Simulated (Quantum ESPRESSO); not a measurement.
# The valence band of TiS2 as photoemission sees it, part 19 of 22

Wanted: projected DOS of TiS2, weighted into photoemission and X-ray emission spectra, at several levels of theory.

Quantum ESPRESSO 7.5; DFT, PBE, plane waves, ultrasoft GBRV pseudopotentials, scalar-relativistic (the session's first sound run).

So far. Step 17 (Another Hubbard U: bands): On this path the gap is indirect, 1.37 eV, with the valence top at Γ and the conduction bottom at L. The least direct gap is 1.74 eV. Step 18 (Other settings: self-consistent run: diagonalization = …): Against step 2 (now other solver), the free energy stays within 0.05 meV an atom and the pressure goes from 0.416 GPa to 0.385 GPa. The two runs end at the same energy.

The database entry behind the starting cell is an old determination (1949), so it need not match the best structure at ambient conditions.

### 20. Projected DOS and spectra: diagonalization = "rmm-davidson"

Level of this step: DFT, PBE, plane waves, ultrasoft GBRV pseudopotentials, scalar-relativistic; changed: diagonalization = "rmm-davidson" (Quantum ESPRESSO).

projwfc.x splits the states by atom and shell, which the spectra need, since each shell has its own cross section.

The input, projwfc.in:

```
&projwfc
  prefix = 'pes'
  outdir = './tmp'
  filpdos = 'pes'
  ngauss = 0
  degauss = 0.00735
  DeltaE = 0.05
  Emin = -20.19
  Emax = 19.81
/
```

Launch:

```console
$ OMP_NUM_THREADS=1 mpirun -n 4 projwfc.x -nk 4 -in projwfc.in > projwfc.out
```

What it wrote:

```text
[banner, memory and clock lines left out]
Program PROJWFC v.7.5 starts

          URL

     ./tmp/pes.save/

     IMPORTANT: XC functional enforced from input :
     Exchange-correlation= PBE
                           (   1   4   3   4   0   0   0)
     Any further DFT definition will be discarded
     Please, verify this is what you really want

     G-vector sticks info

     Check: negative core charge=   -0.000003

     negative rho (up, down):  1.631E-03 0.000E+00

     Gaussian broadening (read from input): ngauss,degauss=   0    0.007350

     Calling projwave ....

  Problem Sizes
  natomwfc =           18
  nbnd     =           22
  nkstot   =          131
  npwx     =         1681
  nkb      =           54

     Atomic states used for projection
     (read from pseudopotential files):

     state #   1: atom   1 (Ti ), wfc  1 (l=0 m= 1)
     state #   2: atom   1 (Ti ), wfc  2 (l=1 m= 1)
     state #   3: atom   1 (Ti ), wfc  2 (l=1 m= 2)
     state #   4: atom   1 (Ti ), wfc  2 (l=1 m= 3)
     state #   5: atom   1 (Ti ), wfc  3 (l=0 m= 1)
     state #   6: atom   1 (Ti ), wfc  4 (l=2 m= 1)
     state #   7: atom   1 (Ti ), wfc  4 (l=2 m= 2)
     state #   8: atom   1 (Ti ), wfc  4 (l=2 m= 3)
     state #   9: atom   1 (Ti ), wfc  4 (l=2 m= 4)
     state #  10: atom   1 (Ti ), wfc  4 (l=2 m= 5)
     state #  11: atom   2 (S  ), wfc  1 (l=0 m= 1)
     state #  12: atom   2 (S  ), wfc  2 (l=1 m= 1)
     state #  13: atom   2 (S  ), wfc  2 (l=1 m= 2)
     state #  14: atom   2 (S  ), wfc  2 (l=1 m= 3)
     state #  15: atom   3 (S  ), wfc  1 (l=0 m= 1)
     state #  16: atom   3 (S  ), wfc  2 (l=1 m= 1)
     state #  17: atom   3 (S  ), wfc  2 (l=1 m= 2)
     state #  18: atom   3 (S  ), wfc  2 (l=1 m= 3)

 k =   0.0000000000  0.0000000000  0.0000000000
==== e(   1) =   -49.84228 eV ====
     psi = 0.980*[#   1]+0.006*[#  12]+0.006*[#  16]+0.003*[#   5]+0.002*[#  11]
          +0.002*[#  15]
    |psi|^2 = 1.000
==== e(   2) =   -26.06910 eV ====
     psi = 0.989*[#   2]+0.004*[#  11]+0.004*[#  15]+0.001*[#  12]+0.001*[#  16]

    |psi|^2 = 0.999
==== e(   3) =   -26.02372 eV ====
     psi = 0.498*[#   3]+0.498*[#   4]
    |psi|^2 = 0.999
==== e(   4) =   -26.02372 eV ====
     psi = 0.498*[#   3]+0.498*[#   4]
    |psi|^2 = 0.999
==== e(   5) =    -5.93961 eV ====
     psi = 0.340*[#   5]+0.325*[#  11]+0.325*[#  15]+0.008*[#   1]
    |psi|^2 = 1.000
==== e(   6) =    -4.25799 eV ====
     psi = 0.492*[#  11]+0.492*[#  15]+0.008*[#   2]+0.002*[#  12]+0.002*[#  16]

    |psi|^2 = 0.996
==== e(   7) =     2.48350 eV ====
     psi = 0.390*[#  12]+0.390*[#  16]+0.117*[#   6]+0.045*[#   5]+0.021*[#  11]
          +0.021*[#  15]+0.010*[#   1]
    |psi|^2 = 0.994
==== e(   8) =     5.04169 eV ====
     psi = 0.168*[#   9]+0.168*[#  10]+0.130*[#  13]+0.130*[#  14]+0.130*[#  17]
          +0.130*[#  18]+0.064*[#   7]+0.064*[#   8]
    |psi|^2 = 0.984
==== e(   9) =     5.04169 eV ====
     psi = 0.168*[#   9]+0.168*[#  10]+0.130*[#  13]+0.130*[#  14]+0.130*[#  17]
          +0.130*[#  18]+0.064*[#   7]+0.064*[#   8]
    |psi|^2 = 0.984
==== e(  10) =     7.78508 eV ====
     psi = 0.492*[#  12]+0.492*[#  16]+0.002*[#   2]+0.002*[#  11]+0.002*[#  15]

    |psi|^2 = 0.990
==== e(  11) =     7.88040 eV ====
     psi = 0.247*[#  13]+0.247*[#  14]+0.247*[#  17]+0.247*[#  18]+0.001*[#   3]
          +0.001*[#   4]
    |psi|^2 = 0.991
==== e(  12) =     7.88040 eV ====
     psi = 0.247*[#  13]+0.247*[#  14]+0.247*[#  17]+0.247*[#  18]+0.001*[#   3]
          +0.001*[#   4]
    |psi|^2 = 0.991
==== e(  13) =     8.29916 eV ====
     psi = 0.323*[#   7]+0.323*[#   8]+0.155*[#   9]+0.155*[#  10]
    |psi|^2 = 0.959
==== e(  14) =     8.29916 eV ====
     psi = 0.323*[#   7]+0.323*[#   8]+0.155*[#   9]+0.155*[#  10]
    |psi|^2 = 0.959
==== e(  15) =     8.71484 eV ====
     psi = 0.832*[#   6]+0.058*[#  12]+0.058*[#  16]+0.004*[#   5]+0.001*[#  11]
          +0.001*[#  15]+0.001*[#   1]
    |psi|^2 = 0.955
==== e(  16) =    11.24973 eV ====
     psi = 0.157*[#   9]+0.157*[#  10]+0.118*[#  13]+0.118*[#  14]+0.118*[#  17]
          +0.118*[#  18]+0.091*[#   7]+0.091*[#   8]
    |psi|^2 = 0.970
[...]
psi = 0.157*[#   9]+0.157*[#  10]+0.118*[#  13]+0.118*[#  14]+0.118*[#  17]
          +0.118*[#  18]+0.091*[#   7]+0.091*[#   8]
[...]
psi = 0.003*[#  12]+0.003*[#  16]+0.002*[#  11]+0.002*[#  15]
[...]
psi = 0.550*[#   5]+0.135*[#  11]+0.135*[#  15]+0.040*[#  12]+0.040*[#  16]
          +0.001*[#   6]
[...]
psi = 0.046*[#   6]
[...]
k =   0.0000000000  0.0000000000  0.0748902546
[...]
psi = 0.980*[#   1]+0.007*[#  12]+0.007*[#  16]+0.003*[#   5]+0.002*[#  11]
          +0.002*[#  15]
[...]
psi = 0.989*[#   2]+0.004*[#  11]+0.004*[#  15]+0.001*[#  12]+0.001*[#  16]

[...]
psi = 0.498*[#   3]+0.498*[#   4]
[...]
psi = 0.498*[#   3]+0.498*[#   4]
[...]
psi = 0.335*[#   5]+0.326*[#  11]+0.326*[#  15]+0.008*[#   1]+0.002*[#  12]
          +0.002*[#  16]
[...]
+0.003*[#   5]
[...]
+0.025*[#  15]+0.010*[#   1]
[...]
+0.129*[#  18]+0.064*[#   7]+0.064*[#   8]
[...]
+0.129*[#  18]+0.064*[#   7]+0.064*[#   8]
[...]
+0.002*[#   2]+0.001*[#   5]
[...]
+0.001*[#   4]
[...]
+0.001*[#   4]
[...]
+0.001*[#  14]+0.001*[#  17]+0.001*[#  18]
[...]
+0.001*[#  14]+0.001*[#  17]+0.001*[#  18]
[...]
+0.006*[#  15]+0.001*[#   1]
[...]
+0.119*[#  18]+0.092*[#   7]+0.092*[#   8]
[...]
+0.119*[#  18]+0.092*[#   7]+0.092*[#   8]
[...]
psi = 0.043*[#   6]
[...]
k =   0.0000000000  0.0000000000  0.1497805092
[...]
+0.002*[#  15]
[...]
psi = 0.498*[#   3]+0.498*[#   4]
[...]
psi = 0.498*[#   3]+0.498*[#   4]
[...]
+0.006*[#  16]
[...]
+0.008*[#   2]
[...]
+0.036*[#  15]+0.009*[#   1]
[...]
+0.128*[#  18]+0.065*[#   7]+0.065*[#   8]
[...]
+0.128*[#  18]+0.065*[#   7]+0.065*[#   8]
[...]
+0.004*[#   5]+0.002*[#   2]
[...]
+0.012*[#  10]+0.002*[#   5]+0.002*[#  11]+0.002*[#  15]
[...]
+0.101*[#  18]+0.097*[#   7]+0.097*[#   8]+0.007*[#  12]+0.007*[#  16]
          +0.006*[#  11]+0.006*[#  15]+0.003*[#   5]+0.002*[#   6]
[...]
k =   0.0000000000  0.0962250449  0.1497805092
[...]
+0.012*[#   6]+0.003*[#  11]+0.003*[#  15]+0.001*[#   5]
[...]
+0.008*[#  10]+0.006*[#   5]+0.004*[#  11]+0.004*[#  15]
[...]
+0.007*[#  16]+0.005*[#   5]+0.004*[#  11]+0.004*[#  15]
[...]
+0.007*[#   9]+0.007*[#  10]+0.006*[#  11]+0.006*[#  15]
[...]
+0.003*[#   5]+0.002*[#  12]+0.002*[#  16]+0.002*[#   6]
[...]
+0.003*[#  17]+0.003*[#  18]+0.003*[#   7]+0.003*[#   8]
[...]
+0.001*[#   7]+0.001*[#   8]+0.001*[#   9]+0.001*[#  10]
[...]
psi = 0.032*[#   6]+0.002*[#   9]+0.002*[#  10]
[...]
k =   0.0000000000  0.0962250449  0.2246707638
[...]
psi = 0.989*[#   2]+0.004*[#  11]+0.004*[#  15]
[...]
psi = 0.498*[#   3]+0.498*[#   4]
[...]
+0.027*[#   6]+0.008*[#  11]+0.008*[#  15]+0.004*[#   5]
[...]
+0.007*[#  11]+0.007*[#  15]+0.002*[#  12]+0.002*[#  16]
[...]
+0.005*[#  12]+0.005*[#  16]+0.004*[#  11]+0.004*[#  15]
[...]
k =   0.0000000000  0.0962250449 -0.2995610184
[...]
psi = 0.990*[#   2]+0.004*[#  11]+0.004*[#  15]
[...]
psi = 0.498*[#   3]+0.498*[#   4]
[...]
psi = 0.498*[#   3]+0.498*[#   4]
[...]
psi = 0.002*[#  13]+0.002*[#  14]+0.002*[#  17]+0.002*[#  18]
[...]
k =   0.0000000000  0.1924500897  0.0000000000
[...]
psi = 0.487*[#   3]+0.487*[#   4]+0.019*[#   2]+0.002*[#   5]
[...]
psi = 0.498*[#   3]+0.498*[#   4]
[...]
psi = 0.002*[#  13]+0.002*[#  14]+0.002*[#  17]+0.002*[#  18]
[...]
k =   0.0000000000  0.1924500897  0.0748902546
[...]
psi = 0.487*[#   3]+0.487*[#   4]+0.018*[#   2]+0.002*[#   5]
[...]
psi = 0.498*[#   3]+0.498*[#   4]
[...]
psi = 0.002*[#   7]+0.002*[#   8]+0.002*[#   5]
[...]
k =   0.0000000000  0.1924500897  0.1497805092
[...]
psi = 0.498*[#   3]+0.498*[#   4]
[...]
psi = 0.033*[#   6]+0.006*[#   9]+0.006*[#  10]+0.005*[#   5]
[...]
k =   0.0000000000  0.1924500897  0.2246707638
[...]
psi = 0.498*[#   3]+0.498*[#   4]
[...]
k =   0.0000000000  0.1924500897 -0.2995610184
[...]
psi = 0.498*[#   3]+0.498*[#   4]
[...]
k =   0.0000000000  0.2886751346  0.0000000000
[...]
psi = 0.014*[#   6]+0.003*[#   9]+0.003*[#  10]
[...]
k =   0.0000000000  0.2886751346  0.0748902546
[...]
k =   0.0000000000  0.2886751346  0.1497805092
[...]
k =   0.0000000000  0.2886751346  0.2246707638
[...]
k =   0.0000000000  0.2886751346 -0.2995610184
[...]
psi = 0.002*[#   5]+0.001*[#   7]+0.001*[#   8]
[...]
k =   0.0000000000  0.3849001794  0.0000000000
[...]
k =   0.0000000000  0.3849001794  0.0748902546
[...]
+0
[... cut ...]
  16]+0.038*[#  13]+0.038*[#  14]+0.038*[#  17]+0.038*[#  18]
[...]
+0.002*[#   1]
[...]
k =  -0.0833333333  0.3367876570 -0.1497805092
[...]
+0.002*[#   4]
[...]
k =  -0.0833333333  0.3367876570 -0.2246707638
[...]
+0.002*[#  11]+0.002*[#  15]+0.001*[#   2]
[...]
+0.001*[#  17]+0.001*[#  18]
[...]
+0.003*[#   3]+0.003*[#   4]
[...]
+0.001*[#  15]
[...]
+0.001*[#   4]
[...]
+0.010*[#  16]+0.002*[#  11]+0.002*[#  15]
[...]
+0.008*[#  16]+0.003*[#   5]
[...]
+0.032*[#  18]+0.018*[#  11]+0.018*[#  15]
[...]
+0.002*[#  11]+0.002*[#  15]+0.002*[#  12]+0.002*[#  16]
[...]
+0.001*[#  16]
[...]
k =  -0.0833333333  0.4330127019 -0.0748902546
[...]
+0.002*[#  12]+0.002*[#  16]+0.001*[#   5]
[...]
+0.003*[#  15]+0.001*[#   2]+0.001*[#   5]
[...]
+0.001*[#  17]+0.001*[#  18]
[...]
+0.002*[#  17]+0.002*[#  18]
[...]
+0.002*[#   1]
[...]
+0.001*[#   3]+0.001*[#   4]
[...]
+0.003*[#   3]+0.003*[#   4]+0.002*[#   1]
[...]
+0.021*[#   6]+0.004*[#  11]+0.004*[#  15]+0.003*[#   5]
[...]
+0.002*[#   4]
[...]
+0.017*[#  18]+0.011*[#   5]+0.008*[#  11]+0.008*[#  15]
[...]
+0.006*[#  16]
[...]
+0.010*[#  12]+0.010*[#  16]+0.001*[#  11]+0.001*[#  15]
[...]
+0.003*[#  11]+0.003*[#  15]+0.002*[#   5]+0.001*[#   6]
[...]
+0.015*[#  11]+0.015*[#  15]+0.008*[#   6]+0.004*[#   5]
[...]
+0.006*[#  13]+0.006*[#  14]+0.006*[#  17]+0.006*[#  18]+0.003*[#   6]
          +0.002*[#  11]+0.002*[#  15]+0.001*[#   9]+0.001*[#  10]
[...]
+0.011*[#  12]+0.011*[#  16]+0.010*[#   9]+0.010*[#  10]+0.007*[#  11]
          +0.007*[#  15]+0.005*[#   7]+0.005*[#   8]+0.004*[#   6]+0.003*[#   1]

    |psi|^2 = 0.341
==== e(  20) =    16.21433 eV ====
     psi = 0.017*[#   6]+0.010*[#   9]+0.010*[#  10]+0.009*[#   5]+0.002*[#   7]
          +0.002*[#   8]+0.001*[#  13]+0.001*[#  14]+0.001*[#  17]+0.001*[#  18]

    |psi|^2 = 0.056
==== e(  21) =    17.31108 eV ====
     psi = 0.082*[#   5]+0.008*[#  13]+0.008*[#  14]+0.008*[#  17]+0.008*[#  18]
          +0.005*[#  12]+0.005*[#  16]+0.003*[#   6]+0.003*[#  11]+0.003*[#  15]
          +0.002*[#   7]+0.002*[#   8]+0.001*[#   1]+0.001*[#   9]+0.001*[#  10]

    |psi|^2 = 0.139
==== e(  22) =    18.13149 eV ====
     psi = 0.138*[#   5]+0.014*[#  12]+0.014*[#  16]+0.008*[#  13]+0.008*[#  14]
          +0.008*[#  17]+0.008*[#  18]+0.005*[#  11]+0.005*[#  15]+0.004*[#   7]
          +0.004*[#   8]+0.003*[#   6]+0.002*[#   1]+0.001*[#   9]+0.001*[#  10]

    |psi|^2 = 0.222

 k =  -0.0833333333  0.4330127019 -0.1497805092
==== e(   1) =   -49.83192 eV ====
     psi = 0.981*[#   1]+0.003*[#  13]+0.003*[#  14]+0.003*[#  17]+0.003*[#  18]
          +0.002*[#  12]+0.002*[#  16]+0.001*[#   5]
    |psi|^2 = 1.000
==== e(   2) =   -26.13138 eV ====
     psi = 0.491*[#   3]+0.491*[#   4]+0.004*[#  12]+0.004*[#  16]+0.003*[#  11]
          +0.003*[#  15]+0.001*[#   2]+0.001*[#   5]
    |psi|^2 = 0.999
==== e(   3) =   -26.05357 eV ====
     psi = 0.487*[#   3]+0.487*[#   4]+0.018*[#   2]+0.001*[#  13]+0.001*[#  14]
          +0.001*[#  17]+0.001*[#  18]
    |psi|^2 = 0.999
==== e(   4) =   -26.04672 eV ====
     psi = 0.970*[#   2]+0.010*[#   3]+0.010*[#   4]+0.002*[#  13]+0.002*[#  14]
          +0.002*[#  17]+0.002*[#  18]
    |psi|^2 = 0.999
==== e(   5) =    -4.47654 eV ====
     psi = 0.429*[#  11]+0.429*[#  15]+0.090*[#   5]+0.007*[#  12]+0.007*[#  16]
          +0.005*[#  13]+0.005*[#  14]+0.005*[#  17]+0.005*[#  18]
```

Elapsed: 1.7 s, on 4 MPI ranks of Intel Xeon Platinum 8488C (Sapphire Rapids), shared host.

Numbers from this step:

```yaml
zero_of_energy: Fermi level
share_of_occupied_states_in_no_projected_shell: 0.0117 of the occupied states in the window
dos_at_the_fermi_level: 0.4304 states/eV/cell
```

The DOS has structure finer than the step of the table below, so its rows give means over 1 eV, whole bins alone (the curve runs from -15.4 to 9.17 eV). Peaks (eV: height): total -11.9: 6.72, -2.7: 8.12, 1.6: 6.34, 3.2: 3.93; S 3p -4.3: 3.13, -2.7: 5.31, -1.4: 2.53, 3.3: 1.42; Ti 3d -2.7: 2.56, 0.7: 2.54, 1.6: 5.45, 3.1: 2.35; S 3s -11.9: 6.23; Ti 4s -13.1: 0.204, 7.3: 0.385, 7.9: 0.369, 8.5: 0.462.

* holds the states left over by the projection beside any projected weight of its own. DOS against E, zero at the Fermi level; means over each step; values in states/eV/cell:

| E (eV) | total | S 3p | Ti 3d | S 3s | Ti 4s | Ti 4p* |
| --- | --- | --- | --- | --- | --- | --- |
| -14 | 0.0748 | 9.2e-4 | 2.0e-5 | 0.0499 | 0.0239 | 8.0e-5 |
| -13 | 0.841 | 0.0261 | 0.00500 | 0.637 | 0.169 | 0.00379 |
| -12 | 3.08 | 0.0524 | 0.124 | 2.81 | 0.0761 | 0.0180 |
| -11 | 8.7e-6 | 0 | 0 | 8.2e-6 | 0 | 0 |
| -10 | 0 | 0 | 0 | 0 | 0 | 0 |
| -9 | 0 | 0 | 0 | 0 | 0 | 0 |
| -8 | 0 | 0 | 0 | 0 | 0 | 0 |
| -7 | 0 | 0 | 0 | 0 | 0 | 0 |
| -6 | 6.1e-4 | 4.5e-4 | 7.3e-5 | 7.6e-6 | 7.9e-5 | 4.7e-6 |
| -5 | 1.24 | 0.936 | 0.154 | 0.0262 | 0.112 | 0.0159 |
| -4 | 2.53 | 1.99 | 0.337 | 0.0677 | 0.0915 | 0.0476 |
| -3 | 3.87 | 2.67 | 1.02 | 0.0544 | 0.0475 | 0.0742 |
| -2 | 2.57 | 2.03 | 0.420 | 0.0483 | 0.0214 | 0.0524 |
| -1 | 1.58 | 1.31 | 0.218 | 0.0161 | 0.00354 | 0.0318 |
| 0 | 0.831 | 0.272 | 0.503 | 0.00815 | 0.00562 | 0.0417 |
| 1 | 2.69 | 0.429 | 2.14 | 0.0124 | 0.0114 | 0.101 |
| 2 | 2.69 | 0.342 | 2.28 | 0.00597 | 0.0216 | 0.0429 |
| 3 | 2.52 | 0.837 | 1.51 | 0.0438 | 0.00405 | 0.124 |
| 4 | 1.48 | 0.487 | 0.898 | 0.0389 | 0.00729 | 0.0511 |
| 5 | 4.7e-4 | 1.3e-5 | 1.2e-5 | 0 | 1.5e-5 | 4.3e-4 |
| 6 | 0.258 | 0.00785 | 0.00485 | 0.00175 | 0.0137 | 0.230 |
| 7 | 1.59 | 0.0913 | 0.0318 | 0.0236 | 0.237 | 1.20 |
| 8 | 2.17 | 0.121 | 0.0507 | 0.0528 | 0.333 | 1.62 |

This run's widths, added to any smearing of the DOS itself: Gaussian 0.2 eV, Lorentzian 0.2 eV plus 0.03 an eV of depth. Table of intensity by binding energy, zero at the Fermi level; values in % of the maximum within 13 eV:

| binding energy (eV) | 21.2 eV | 60 eV | 1486.7 eV | 2984.3 eV | 9251.7 eV |
| --- | --- | --- | --- | --- | --- |
| -1.0 | 0.894 | 0.822 | 0.597 | 0.377 | 0.209 |
| -0.5 | 1.45 | 1.33 | 0.922 | 0.565 | 0.292 |
| 0.0 | 5.15 | 4.83 | 2.82 | 1.63 | 0.721 |
| 0.5 | 13.0 | 11.3 | 8.00 | 4.59 | 1.95 |
| 1.0 | 25.3 | 21.7 | 15.7 | 9.00 | 3.80 |
| 1.5 | 43.7 | 36.8 | 28.0 | 16.2 | 7.05 |
| 2.0 | 43.3 | 38.5 | 26.3 | 15.4 | 6.98 |
| 2.5 | 77.1 | 75.9 | 38.2 | 21.8 | 9.69 |
| 3.0 | 67.4 | 65.3 | 34.5 | 19.8 | 8.81 |
| 3.5 | 37.7 | 34.7 | 23.7 | 14.6 | 7.78 |
| 4.0 | 37.7 | 32.6 | 25.5 | 15.7 | 8.11 |
| 4.5 | 39.8 | 33.8 | 27.2 | 16.6 | 8.54 |
| 5.0 | 19.2 | 16.5 | 13.7 | 8.67 | 4.92 |
| 5.5 | 5.58 | 4.87 | 4.09 | 2.66 | 1.59 |
| 6.0 | 2.05 | 1.88 | 1.68 | 1.16 | 0.767 |
| 6.5 | 1.20 | 1.16 | 1.17 | 0.864 | 0.637 |
| 7.0 | 0.818 | 0.842 | 0.993 | 0.789 | 0.636 |
| 7.5 | 0.602 | 0.679 | 0.960 | 0.811 | 0.699 |
| 8.0 | 0.466 | 0.595 | 1.02 | 0.907 | 0.821 |
| 8.5 | 0.373 | 0.565 | 1.18 | 1.08 | 1.02 |
| 9.0 | 0.306 | 0.585 | 1.46 | 1.38 | 1.33 |
| 9.5 | 0.256 | 0.671 | 1.95 | 1.89 | 1.85 |
| 10.0 | 0.218 | 0.872 | 2.88 | 2.83 | 2.79 |
| 10.5 | 0.188 | 1.34 | 4.84 | 4.80 | 4.77 |
| 11.0 | - | 2.67 | 10.2 | 10.2 | 10.2 |
| 11.5 | - | 8.73 | 34.4 | 34.4 | 34.3 |
| 12.0 | - | 24.9 | 98.5 | 98.5 | 98.5 |
| 12.5 | - | 14.5 | 60.6 | 60.7 | 60.8 |
| 13.0 | - | 6.65 | 29.8 | 29.9 | 30.1 |
| 13.5 | - | 3.43 | 15.7 | 15.8 | 16.0 |
| 14.0 | - | 1.44 | 6.24 | 6.26 | 6.32 |
| 14.5 | - | 0.765 | 3.10 | 3.10 | 3.11 |
| 15.0 | - | 0.502 | 1.94 | 1.93 | 1.93 |

Maxima picked by a test of local sharpness, so broad peaks and shoulders can be missing; peaks within 0.45 eV of a curve's cut are left out. Valence peaks, by row:

| photon energy (eV) | binding energy (eV) | height (% of the maximum within 13 eV) | main shell | its share (%) |
| --- | --- | --- | --- | --- |
| 21.2 | 4.3 | 44.92 | S 3p | 66.25 |
| 21.2 | 2.7 | 100 | Ti 3d | 55.1 |
| 21.2 | 1.6 | 44.06 | S 3p | 66.11 |
| 60 | 12.05 | 25.19 | S 3s | 73.6 |
| 60 | 4.3 | 38.15 | Ti 3d | 52.16 |
| 60 | 2.7 | 100 | Ti 3d | 72.92 |
| 1487 | 12.05 | 100 | S 3s | 98.15 |
| 1487 | 4.3 | 30.37 | S 3p | 83.41 |
| 1487 | 2.7 | 47.03 | S 3p | 81.09 |
| 1487 | 1.55 | 28.27 | S 3p | 87.98 |
| 2984 | 12.05 | 100 | S 3s | 98.66 |
| 2984 | 4.3 | 18.41 | S 3p | 78.04 |
| 2984 | 2.75 | 26.49 | S 3p | 81.75 |
| 2984 | 1.6 | 16.43 | S 3p | 85.55 |
| 9252 | 12.05 | 100 | S 3s | 98.83 |
| 9252 | 4.3 | 9.212 | S 3p | 58.55 |
| 9252 | 2.7 | 11.41 | S 3p | 71.17 |

Spectra as before, but with a recipe of its own (widths, and in some runs the light), which changes peak heights and what is resolved: Gaussian 0.2 eV, Lorentzian 0.2 eV plus 0.03 times the binding energy, unpolarised light, analyser at 45°, Fermi edge at 77 K; some photon energies differ too.

The two runs compared:

| quantity | this run | base run | difference |
| --- | --- | --- | --- |
| DOS at the Fermi level (states/eV/cell) | 0.4304 | 0.4293 | 0.00110 |

(Continued in part 20 of 22.)

[Logs are printed without paths, hosts, clocks, repeated set-up lines and the standing remarks that a program may print on its own settings, such as how far it seeks lower states.]

[Hosts, paths, dates, database ids (printed as entryN), source tags and the programs' standing remarks are cut or masked in the printed files.]

[Maps of the electrostatic potential energy from the unnamed code leave out the sawtooth potential of an applied field or a dipole correction, so their vacuum need not be flat; work functions include it.]

[Peak lists hold at most the 14 tallest peaks of each spectrum; further lines can be left out.]
